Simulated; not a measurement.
Records of electronic-structure calculations.

## AgO (F-43m): from the cell to its phonons

Symmetry: F-43m, No. 216, cubic system. Conventional cell: a = 5.047 Å, b = 5.047 Å, c = 5.047 Å, α = 90.00°, β = 90.00°, γ = 90.00°. Nearest to Ag lie 4 O at 2.19 Å. O has 4 Ag at 2.19 Å nearest. Farther neighbours and most contacts between anions are not listed.

```yaml
method: DFT PBE, scalar-relativistic, plane waves, norm-conserving pseudopotentials
program: unnamed code
settings_of_one_run: cutoff 1240 eV, 16×16×16 k-mesh, Methfessel-Paxton occupations, smearing width 0.15 eV
cost: 2 runs, 81 s in all on 4 threads of Arm Neoverse V2, shared host (the runs of this entry)
notes: With no gap, or one that is small against the smearing, the frequencies hang on the k mesh and the smearing, most of all near Kohn anomalies. The phonon runs are without spin polarisation, although the cell has an odd electron count. These are harmonic frequencies at zero temperature: anharmonic shifts, linewidths and thermal expansion are left out.
space_group_within_0p01_a: F-43m
volume_per_atom: 16.1 Å³
electronic_character: no gap on this mesh
highest_optical_mode_at_the_zone_centre_no_lo_to_term: 167 cm⁻¹
lowest_optical_zone_centre_mode: 167 cm⁻¹
imaginary_modes_at_gamma_the_only_wavevector_solved: none
```

The structure is stable against zone-centre distortions, since no mode there is imaginary; runs at other wavevectors are not part of this account. The optical modes at Γ form one degenerate level at 167 cm⁻¹.

[Logs are printed without paths, hosts, clocks, repeated set-up lines and the standing remarks that a program may print on its own settings, such as how far it seeks lower states.]

[Hosts, paths, dates, database ids (printed as entryN), source tags and the programs' standing remarks are cut or masked in the printed files.]
